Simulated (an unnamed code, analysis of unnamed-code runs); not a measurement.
# The self-interstitial O_i (6-fold void) in SiO2 (P3_121) at charge −2, part 2 of 2

One charge state (−2) of a self-interstitial in SiO2 (P3_121), run in a cell of 72 host atoms with 1 O put in.

unnamed code; plane-wave PAW DFT, PBE; relaxation and single points of a defect supercell at fixed charge in a uniform background.

So far: The starting structure; Relaxing the atoms, PBE.

## (2) Relaxing the atoms, PBE (continued)

Level of this step: plane-wave PAW DFT, PBE; relaxation of all atoms of a defect supercell at fixed charge in a uniform background; PAW set soft_1 (unnamed code).

The steps of the relaxation (22 of 26):

| step | energy less that of the first step (eV) | largest force component (eV/Å) |
| --- | --- | --- |
| 1 | 0.0000 | 4.6515 |
| 2 | -2.3258 | 3.2412 |
| 3 | -4.4069 | 1.6508 |
| 5 | -5.1239 | 1.5301 |
| 6 | -5.3439 | 0.5949 |
| 7 | -5.3812 | 0.7897 |
| 8 | -5.4677 | 0.4951 |
| 9 | -5.5319 | 0.4996 |
| 11 | -5.6508 | 0.1156 |
| 12 | -5.6858 | 0.0722 |
| 13 | -5.6999 | 0.1885 |
| 14 | -5.7053 | 0.1746 |
| 15 | -5.7000 | 0.2708 |
| 16 | -5.7122 | 0.0646 |
| 18 | -5.7587 | 0.2319 |
| 19 | -5.7931 | 0.2413 |
| 20 | -5.6339 | 1.7913 |
| 21 | -5.8303 | 0.1329 |
| 22 | -5.8365 | 0.1009 |
| 24 | -5.8382 | 0.0199 |
| 25 | -5.8382 | 0.0101 |
| 26 | -5.8382 | 0.0034 |

Relaxation steps 15, 20 were tried and not accepted.

The atoms that moved most (Å, from the sites as typed, ahead of the random displacement, the mean shift of all atoms taken out):

| atom | dx | dy | dz | length |
| --- | --- | --- | --- | --- |
| O73 | 0.769 | -0.230 | -1.564 | 1.758 |
| O49 | 0.385 | 0.824 | -0.554 | 1.065 |
| O43 | 0.101 | 0.166 | 0.240 | 0.309 |
| O54 | 0.072 | -0.225 | 0.173 | 0.293 |
| O71 | -0.160 | 0.142 | -0.074 | 0.226 |
| O51 | -0.207 | 0.028 | -0.056 | 0.216 |
| Si47 | 0.192 | 0.052 | 0.064 | 0.209 |
| O44 | 0.020 | -0.134 | 0.155 | 0.206 |

The largest force component ends at 0.0034 eV/Å, within the tolerance of 0.01 eV/Å. The energy fell by 5.84 eV, counted from the randomly displaced start.

Neighbours of O73 at the end:

| atom | distance (Å) |
| --- | --- |
| Si37 | 1.717 |
| Si47 | 1.854 |
| O49 | 2.015 |
| O43 | 2.452 |
| O17 | 2.560 |
| O18 | 2.582 |
| O41 | 2.865 |
| O23 | 2.883 |

Among the atoms that came to bonding distance: Si37–O73 1.72 Å (from 2.57); Si47–O73 1.85 Å (from 3.03).

## (3) Single point on the relaxed structure

This run also reports how far each state near the gap is spread, and the spin density at the nuclei.

qm2_M2.point/input.yaml

```yaml
crystal:
  checkpoint: "../qm2_M2.relax_smeared.run"
  host: checkpoint
total_charge: -2
basis:
  ecutwfc: 420
  xc_grid: 2
hamiltonian:
  xc: pbe
  pseudopotentials: { kind: paw, paw: { folder: soft_1 } }
kpoints:
  mp_grid: { grid: [1, 1, 1] }
magnetization:
  spin_polarized: true
  initial_magnetization: 2
  spin_locking: { lock_magnetization: hard }
scf:
  occupations: { method: fermi_dirac, width: 0.01 }
  max_iter: 100
output:
  forces: true
  eigenvalues: true
  charged_corrections:
    epsilon: [2.49, 2.49, 2.52]
    static_epsilon: [4.64, 4.64, 4.86]
    defect_position: [0.496901, 0.162989, 0.099574]
  eigenstates: { localisation: true }
  populations: true
  efg: {}
  band_densities: [{ bands: [v1, v1] }, { bands: [c1, c1] }]
  write_density: true
  write_potential: true
  volumetric_format: npy
checkpoint:
  read: "../qm2_M2.relax_smeared.run"
  write: "../qm2_M2.point.run"
  compress: false
  write_wavefunctions: false
  write_every: 100000
```

Run with:

```bash
> dft run input.yaml --threads 4 --pin off --max-ram 7536MiB --backend cpu --events-out ev --progress --plain --runs-dir out
```

Numbers of over 12 decimals in the logs are rounded to 6 here.

Output:

```text
[...]
crystal.checkpoint: the structure is that of <dir>, a `relax` run, at its step 26: its result, under pbe at a charge of -2 e; 73 atoms read, 0 with a starting moment; crystal.structure_sha256 for this input is
[...]
Crystal: 73 atoms, lattice volume = 962.188 Å³
Basis set: ecut = 420 eV, 18793 PW (Γ), exchange–correlation on 144×144×150 points (8 copies of the dense FFT grid, shifted against one another)
Bands: 270, of which v1, the nominal top of the filled ones, is band 196 counted from 1 (195 counted from 0)
Symmetry: 1 space group operations
[...]
k-points: 1
[...]
Starting moments: Σ|m| = 2 μB on 73 of 73 sites; this step starts from the density that it was given
[...]
SCF iter   1: F=—  HF=-43128.765896 eV  |F-HF|=—  |Δ(HF+E_count)|=         —  Δρ=8.00e-7 (↑8.00e-7 ↓7.92e-7)  dr2=1.68e-8  dr2_m=4.71e-10  M=2.000 μB ∫|m|=2.077 μB  β_m=0.30  ethr=1.36e-11  ⟨swp⟩=5.0  Hψ=1321  notcnv=0
[...]
SCF iter   2: F=-43128.765896 eV  HF=-43128.765896 eV  |F-HF|=1.94e-9  |Δ(HF+E_count)|=  5.02e-10  Δρ=4.52e-7 (↑4.26e-7 ↓4.52e-7)  dr2=5.62e-9  dr2_m=3.12e-10  M=2.000 μB ∫|m|=2.077 μB  ethr=4.30e-12  ⟨swp⟩=8.0  Hψ=2891  notcnv=0
SCF 1 converged in 2 iterations: F = -43128.765896 eV  dr2 = 5.62e-9
[...]
SCF converged after 2 iterations
Magnetization: 2.0000 μB (197.0000 up, 195.0000 down)
Absolute magnetization: 2.0780 μB (∫|ρ↑−ρ↓|, with the PAW one-centre terms)
[...]
Per-site moments (μB) at R_I (Å): [(0.00221462, 0.665307), (0.00267598, 0.671117), (0.00253198, 0.669030), [... 70 left out ...]
Free energy (F): -43128.765896 eV
[...]
Internal energy: -43128.765896 eV  (E = F + TS)
E sigma→0 (E₀):  -43128.765896 eV
Fermi energy:    6.101009 (↑ 8.595958, ↓ 3.626550) eV
[...]
--- Forces (eV/Å), atoms counted from 1 ---
  atom   1  Si     0.00028692     0.00004042     0.00003814
  atom   2  Si     0.00002084    -0.00010000     0.00002697
  atom   3  Si     0.00031280    -0.00036960     0.00005421
  [... 3 atoms left out ...]
  atom   7  O     -0.00036144     0.00029074    -0.00010161
  atom   8  O      0.00011836     0.00006877     0.00022335
  [... 9 atoms left out ...]
  atom  18  O     -0.00041745     0.00012625     0.00020252
  [... 4 atoms left out ...]
  atom  23  O     -0.00020543    -0.00011994     0.00036231
  [... 13 atoms left out ...]
  atom  37  Si    -0.00070629     0.00154391    -0.00262227
  atom  38  Si    -0.00038023    -0.00001801    -0.00004216
  [... 3 atoms left out ...]
  atom  42  O      0.00005621    -0.00011745    -0.00003878
  atom  43  O      0.00040488    -0.00017958     0.00028617
  [... 29 atoms left out ...]
  atom  73  O     -0.00223912    -0.00222600     0.00251691
  max |Σ_I F_I| component: 2.19e-5 eV/Å
--- PAW observables at the nuclei: V_zz in 10²¹ V/m², potentials from the cell's mean, atoms counted from 1 ---
  [... 4 lines on atoms farther from the defect left out ...]
  atom   3  Si V_zz =    +1.144309   η = 0.6071   by run symmetry: allowed
            electrostatic potential = -1354.011816 V   contact ρ = 12867.332415 e/Å³   contact ρ_s (e/Å³): all electrons +0.434584, valence +0.439384
  [... 6 lines on atoms farther from the defect left out ...]
  atom   7  O  V_zz =    +9.998224   η = 0.1682   by run symmetry: allowed
[...]
atom   8  O  V_zz =   +10.004458   η = 0.1645   by run symmetry: allowed
[...]
atom  18  O  V_zz =   +10.347518   η = 0.3498   by run symmetry: allowed
[...]
atom  23  O  V_zz =   +10.217297   η = 0.0616   by run symmetry: allowed
[...]
atom  37  Si V_zz =    -1.178208   η = 0.9241   by run symmetry: allowed
[...]
atom  38  Si V_zz =    +0.754121   η = 0.4363   by run symmetry: allowed
[...]
atom  42  O  V_zz =    +9.953064   η = 0.1945   by run symmetry: allowed
[...]
atom  43  O  V_zz =    +9.328153   η = 0.3665   by run symmetry: allowed
[...]
atom  73  O  V_zz =   -11.273059   η = 0.8938   by run symmetry: allowed
[...]
F Makov-Payne    = n/a  (the rows are of the electrons' constant alone; dft place-levels tells what screens the charge)
[...]
--- Band table (eV) ---
[...]
--- Löwdin populations: 73 sites ---
  site symbol       q [e]    m [muB]
     0     Si      2.3124     0.0242
     1     Si      2.3083     0.0276
     2     Si      2.3059     0.0270
  [... 3 atoms left out ...]
     6      O      6.7658     0.0042
     7      O      6.7625     0.0050
  [... 9 atoms left out ...]
    17      O      6.7619     0.0027
  [... 4 atoms left out ...]
    22      O      6.7560     0.0110
  [... 13 atoms left out ...]
    36     Si      2.3608    -0.0023
    37     Si      2.3074     0.0281
  [... 3 atoms left out ...]
    41      O      6.7629     0.0042
    42      O      6.7686     0.0097
  [... 29 atoms left out ...]
    72      O      6.5661     0.5344
  spilling = 0.013897 (of n_electrons = 392.000000)
--- Band densities, each state counted as filled ---
  window                                       electrons  max residual (eV)  cut levels
  bands: [v1, v1]                    1.000000 + 1.000000             2.6e-5           0
  bands: [c1, c1]                    1.000000 + 1.000000             9.4e-6           0
```

Run time: 28 s. Hardware: 4 threads of Arm Neoverse N1, shared host; peak memory 1.6 GiB.

States next to the filling edge at the first k-point, on the run's own zero (eigenstates.tsv). The participation number counts the atoms that a state is spread over, of 73; bands count from 0.

| spin | band | energy (eV) | occupation | participation | largest share on | share |
| --- | --- | --- | --- | --- | --- | --- |
| down | 189 | 2.043 | 1.00 | 23.6 | O70 | 0.11 |
| down | 190 | 2.070 | 1.00 | 16.6 | O54 | 0.16 |
| down | 191 | 2.205 | 1.00 | 16.5 | O43 | 0.14 |
| down | 192 | 2.371 | 1.00 | 6.7 | O51 | 0.32 |
| down | 193 | 2.477 | 1.00 | 7.7 | O43 | 0.25 |
| down | 194 | 2.722 | 1.00 | 3.3 | O73 | 0.45 |
| down | 195 | 4.531 | 0.00 | 2.4 | O73 | 0.47 |
| down | 196 | 7.710 | 0.00 | 69.0 | O22 | 0.02 |
| down | 197 | 9.560 | 0.00 | 55.1 | O67 | 0.04 |
| down | 198 | 9.623 | 0.00 | 59.2 | O25 | 0.03 |
| down | 199 | 9.829 | 0.00 | 51.7 | O6 | 0.04 |
| up | 191 | 2.168 | 1.00 | 13.8 | O43 | 0.18 |
| up | 192 | 2.324 | 1.00 | 5.8 | O51 | 0.37 |
| up | 193 | 2.358 | 1.00 | 8.9 | O43 | 0.19 |
| up | 194 | 2.469 | 1.00 | 5.9 | O73 | 0.32 |
| up | 195 | 2.912 | 1.00 | 2.9 | O73 | 0.42 |
| up | 196 | 7.671 | 1.00 | 69.1 | O22 | 0.02 |
| up | 197 | 9.521 | 0.00 | 55.7 | O67 | 0.04 |
| up | 198 | 9.584 | 0.00 | 59.3 | O25 | 0.03 |
| up | 199 | 9.789 | 0.00 | 52.1 | O6 | 0.04 |
| up | 200 | 9.846 | 0.00 | 49.0 | O60 | 0.04 |
| up | 201 | 9.873 | 0.00 | 53.0 | O34 | 0.04 |

Under PBE at the zone centre alone, the highest filled state is spin up, spread over 69 of 73 atoms, and the lowest empty one, 3.14 eV below it, is spin down, spread over 2 of 73 atoms.

Valence electrons by atom (Löwdin), nearest atoms first, with the excess over far atoms of the same element, which can also hold differences between inequivalent host sites (the log counts sites from 0):

| atom | distance from the centre (Å) | electrons | excess |
| --- | --- | --- | --- |
| O73 | 1.76 | 6.566 | -0.197 |
| O8 | 2.18 | 6.762 | 0.000 |
| O42 | 2.38 | 6.763 | 0.000 |
| O43 | 2.41 | 6.769 | 0.006 |
| Si3 | 2.41 | 2.306 | -0.004 |
| O23 | 2.42 | 6.756 | -0.007 |
| Si37 | 2.48 | 2.361 | 0.051 |
| O18 | 2.58 | 6.762 | -0.001 |

The largest moments in the atoms' spheres: O73 0.42, O49 0.38, O71 0.02, O23 0.01, O51 0.01, O43 0.01 μB.

Isotropic hyperfine couplings from the contact spin densities (Fermi contact term with core polarisation, no dipolar part), the largest:

| atom | isotope | distance from the centre (Å) | contact spin density (e/Å³) | A (MHz) |
| --- | --- | --- | --- | --- |
| Si28 | 29Si | 5.67 | 0.494 | -32.5 |
| Si30 | 29Si | 7.05 | 0.472 | -31.0 |
| Si20 | 29Si | 5.35 | 0.469 | -30.9 |
| Si38 | 29Si | 2.70 | 0.460 | -30.3 |
| Si2 | 29Si | 5.39 | 0.456 | -30.0 |
| Si48 | 29Si | 5.91 | 0.455 | -30.0 |
| Si21 | 29Si | 5.21 | 0.453 | -29.8 |
| Si56 | 29Si | 4.97 | 0.451 | -29.7 |
| Si65 | 29Si | 5.16 | 0.450 | -29.6 |
| Si19 | 29Si | 3.78 | 0.450 | -29.6 |

Spin density in the ac plane at fractional y = 0.163, through the centre, with atoms of O within 0.45 Å of it.

Ten even steps from '0' (-0.05 × 1e-1 e/Å³) to '9' (8.32 × 1e-1 e/Å³), each cell a mean:
```
0000000000000002420000000000
0000000000000002940000000000
0000000000000000100000000000
0000000000000000000000000000
0000000000000000000000000000
0000000000000000000000000000
0000000000000000000000000000
0000000000000000000000000000
0000000000000000000000000000
0000000000000000000000000000
0000000000000000000000000000
0000000000000000000000000000
0000000000000000000000000000
0000000000000000000000000000
0000000000000000000000000000
0000000000000000000000000000
0000000000000000000000000000
0000000000000000000000000000
0000000000000000000000000000
0000000000000000000000000000
0000000000000000000000000000
0000000000000000000000000000
0000000000000000000000000000
0000000000000001000000000000
```
Columns run along a (10.0 Å), rows up along c (11.0 Å). Atoms in or near the plane, at fractional coordinates: O at (0.12, 0.41), O at (0.21, 0.10), O at (0.14, 0.89), O at (0.22, 0.61), O at (0.62, 0.40), O at (0.73, 0.12), O at (0.70, 0.60), O at (0.56, 0.96).

Valence density in the ac plane at fractional y = 0.163, through the centre, with atoms of O within 0.45 Å of it. It is the smooth field of the valence electrons, not physical close to the nuclei.

Ten steps, logarithmic in the rise over the least value, from '0' (0.0 e/Å³) to '9' (6.2 e/Å³), each cell a mean:
```
1244433222211369986433344321
3467743222222468875322334432
4588752111223345543211123333
3466631001244433322110123443
3333210002456543211100124565
3211000012466642110000124665
2100012222345421001111123443
0001245542222210012454322221
0002479863210000025787521100
0002589863100000025898531000
0012467642100000124676421000
0123344432100001223444321100
2466543222211123554332222211
4689742222222236886422223222
4689742112233346887421123333
4555421012344345664210123443
3322100013466533221100124554
2110000013566531100001124554
1000011112344320001233222332
0000234432222100013677532111
0001467753110000025899742100
0002589863100000124798631000
0002468753100012334566421100
0012345432101246765443322210
```
Columns run along a (10.0 Å), rows up along c (11.0 Å). Atoms in or near the plane, at fractional coordinates: O at (0.12, 0.41), O at (0.21, 0.10), O at (0.14, 0.89), O at (0.22, 0.61), O at (0.62, 0.40), O at (0.73, 0.12), O at (0.70, 0.60), O at (0.56, 0.96).

Electrostatic potential energy in the ac plane at fractional y = 0.163, through the centre, with atoms of O within 0.45 Å of it. With pseudopotentials it is smooth inside the atoms' cores, unlike the true potential.

Values in eV, 13 rows by 16 columns, each cell a mean:
```
  6   0  -3  -3   0   7   8   6 -14 -29  -8  -6   1   7   6   5
 -7 -17 -13   6   8   8   3 -10  -9  -1   7   7   8   7  -3 -18
 -5   6   9   9   9   8  -1 -13  -7   5   9   9   9   6  -6 -17
  7   9  10   9   7   7   4   4   7   9  10   9   8   7   4   5
  9   9   6 -16 -11   6   7   9   9   9   5 -14  -5   6   8   9
  9   8   2 -19 -11   7   8   9   9   8   1 -21  -8   7   8   9
  8   4  -1  -8  -1   7   8   8   8   6   0  -8   0   7   8   8
 -3 -27 -16   4   6   7   3  -1   0 -23 -11   4   6   7   1  -6
-12  -2   5   9   8   6  -7 -22  -8  -2   5   9   8   6 -10 -28
  2   7   9   9   8   6  -3  -4   2   8  10   9   8   6   2  -3
  9   9   9   6   6   6   7   8   9  10   9  -6  -4   6   7   8
  9   9   4 -23 -16   7   8   9  10   9   4 -25 -20   6   9   9
  9   8   3 -12  -5   6   9   9   5  -2  -1 -10  -1   8   9  10
```
Columns run along a (10.0 Å; values clipped at the 3rd and 97th percentile), rows up along c (11.0 Å). Atoms in or near the plane, at fractional coordinates: O at (0.12, 0.41), O at (0.21, 0.10), O at (0.14, 0.89), O at (0.22, 0.61), O at (0.62, 0.40), O at (0.73, 0.12), O at (0.70, 0.60), O at (0.56, 0.96).

## (4) Summary of results

```json
{"charge": "−2", "total moment": "2.00 μB, locked in the input", "energy over the lowest state of this charge, uncorrected": "3.04 eV", "energy gained in the first finished relaxation of this state as set up": "5.84 eV, from the start as set up", "largest displacement from the places given at the start": "1.76 Å", "neighbours of O73": "Si 1.72, Si 1.85, O 2.02, O 2.45, O 2.56, O 2.58 Å", "highest filled state at the first k-point": "spin up, spread over 69 of 73 atoms", "lowest empty state at the first k-point": "3.14 eV below it, spin down, spread over 2 of 73 atoms", "largest contact hyperfine coupling": "-33 MHz (29Si, Si28)"}
```

In words: At charge −2 the cell relaxes by 5.84 eV from its start (a figure that depends in part on that start) in its first finished relaxation; after the last one (PBE) atoms stand up to 1.76 Å from the places given at the start; at the first k-point the highest filled state is spread over 69 of 73 atoms and the lowest empty one lies 3.14 eV below it. Another run of this charge, with another spin or start, lies 3.04 eV lower under PBE at the zone centre alone, so this is not the ground state. The energy fell by 5.838 eV from the randomly displaced start; against the sites as typed, O73 ends farthest off, by 1.76 Å, once the mean shift is taken out. O73 ends 1.76 Å from where it was put, so the defect's name tells the start alone. Keep in mind: sampling at the zone centre alone can move energies of charged and open-shell states by tenths of an eV or more in cells of this size; PBE makes the gap too small and tends to spread out bound carriers.

[Logs are printed without paths, hosts, clocks, repeated set-up lines and the standing remarks that a program may print on its own settings, such as how far it seeks lower states.]

[Hosts, paths, dates, database ids (printed as entryN), source tags and the programs' standing remarks are cut or masked in the printed files.]

[A defect's name tells the site on which it was built; relaxed atoms can leave that site.]

[For some hosts the program warned that the k-mesh of the response run may be too coarse for force constants and the static dielectric constant; such warnings are not shown here.]
